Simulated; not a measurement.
# Calculated records

## KSrCO3F(011) slab (56 atoms): cost and accuracy of settings

The cell holds 56 atoms: 8 K, 8 Sr, 8 C, 24 O and 8 F. Cell: a = 10.520 Å, b = 14.102 Å, c = 20.457 Å, α = 90.0°, β = 90.0°, γ = 111.9°. It derives from KSrCO3F (P-6m2, COD entry). P-6m2 (COD entry) KSrCO3F (cell 5.26, 5.26, 4.696, 90, 90, 120), (011) slab of 2 repeat layers, 2 x 2 surface cells, 14 A of vacuum; atoms within 1.96 A of the bottom held; every coordinate displaced by a Gaussian of 0.07 A. Vacuum lies along c.

```
method                                           : Kohn-Sham DFT, PBE, PAW (set soft_2), plane waves (and 3 further levels or steps)
program                                          : unnamed code
settings of one run                              : cutoff 420 eV, 2×1×1 k-mesh, Fermi-Dirac occupations, smearing width 0.05 eV
cost                                             : 8 runs, 7.5 min in all on 8 threads of Arm Neoverse V2, shared host (the runs of this entry)
notes                                            : The program’s warnings: xc potential rough in thin density. At 56 atoms the run with support functions medium takes roughly 3.3 times the time of plane waves (whose run also made extra analyses, so the like-for-like ratio is larger), in 13 SCF cycles against 10. The potential stands 5.28 eV above the highest filled level over the upper face and 5.24 eV under the lower one, a reading of the ionisation potential at this level on the run’s k-points, but a rough one: there is no dipole correction, and the values are taken inside the vacuum, not at the faces. [rest of the remark cut]
free energy per atom                             : -1121.0878 eV/atom
r.m.s. force component                           : 3.663 eV/Å
spacing of highest filled and lowest empty level : 1.556 eV
potential in mid-vacuum, over the Fermi level    : 4.455 eV
wall time of the 8 DFT runs                      : 7.5 min
```

Tightening the reference moves its forces by 0.15 % with a cutoff of 600 eV and 0.092 % with cutting off the images along the normal, within the tolerance. No finished run tests a denser k-mesh on its own, so convergence there is open. Of the other numerical variants, basis.xc_grid = 4 and scf.mixing.preconditioner = "ldos" (5.0e-4 %) and support functions medium (0.23 %) stay within 1 % of the reference. Among the changes of functional, dispersion, potentials or spin set against this reference that can be judged, r2SCAN+rVV10 (500 eV) moves the forces most, by 201 meV/Å r.m.s. (5.5 %). Left aside here: spin polarised (0.025 meV/Å).

[Logs are printed without paths, hosts, clocks, repeated set-up lines and the standing remarks that a program may print on its own settings, such as how far it seeks lower states.]

[Hosts, paths, dates, database ids (printed as entryN), source tags and the programs' standing remarks are cut or masked in the printed files.]
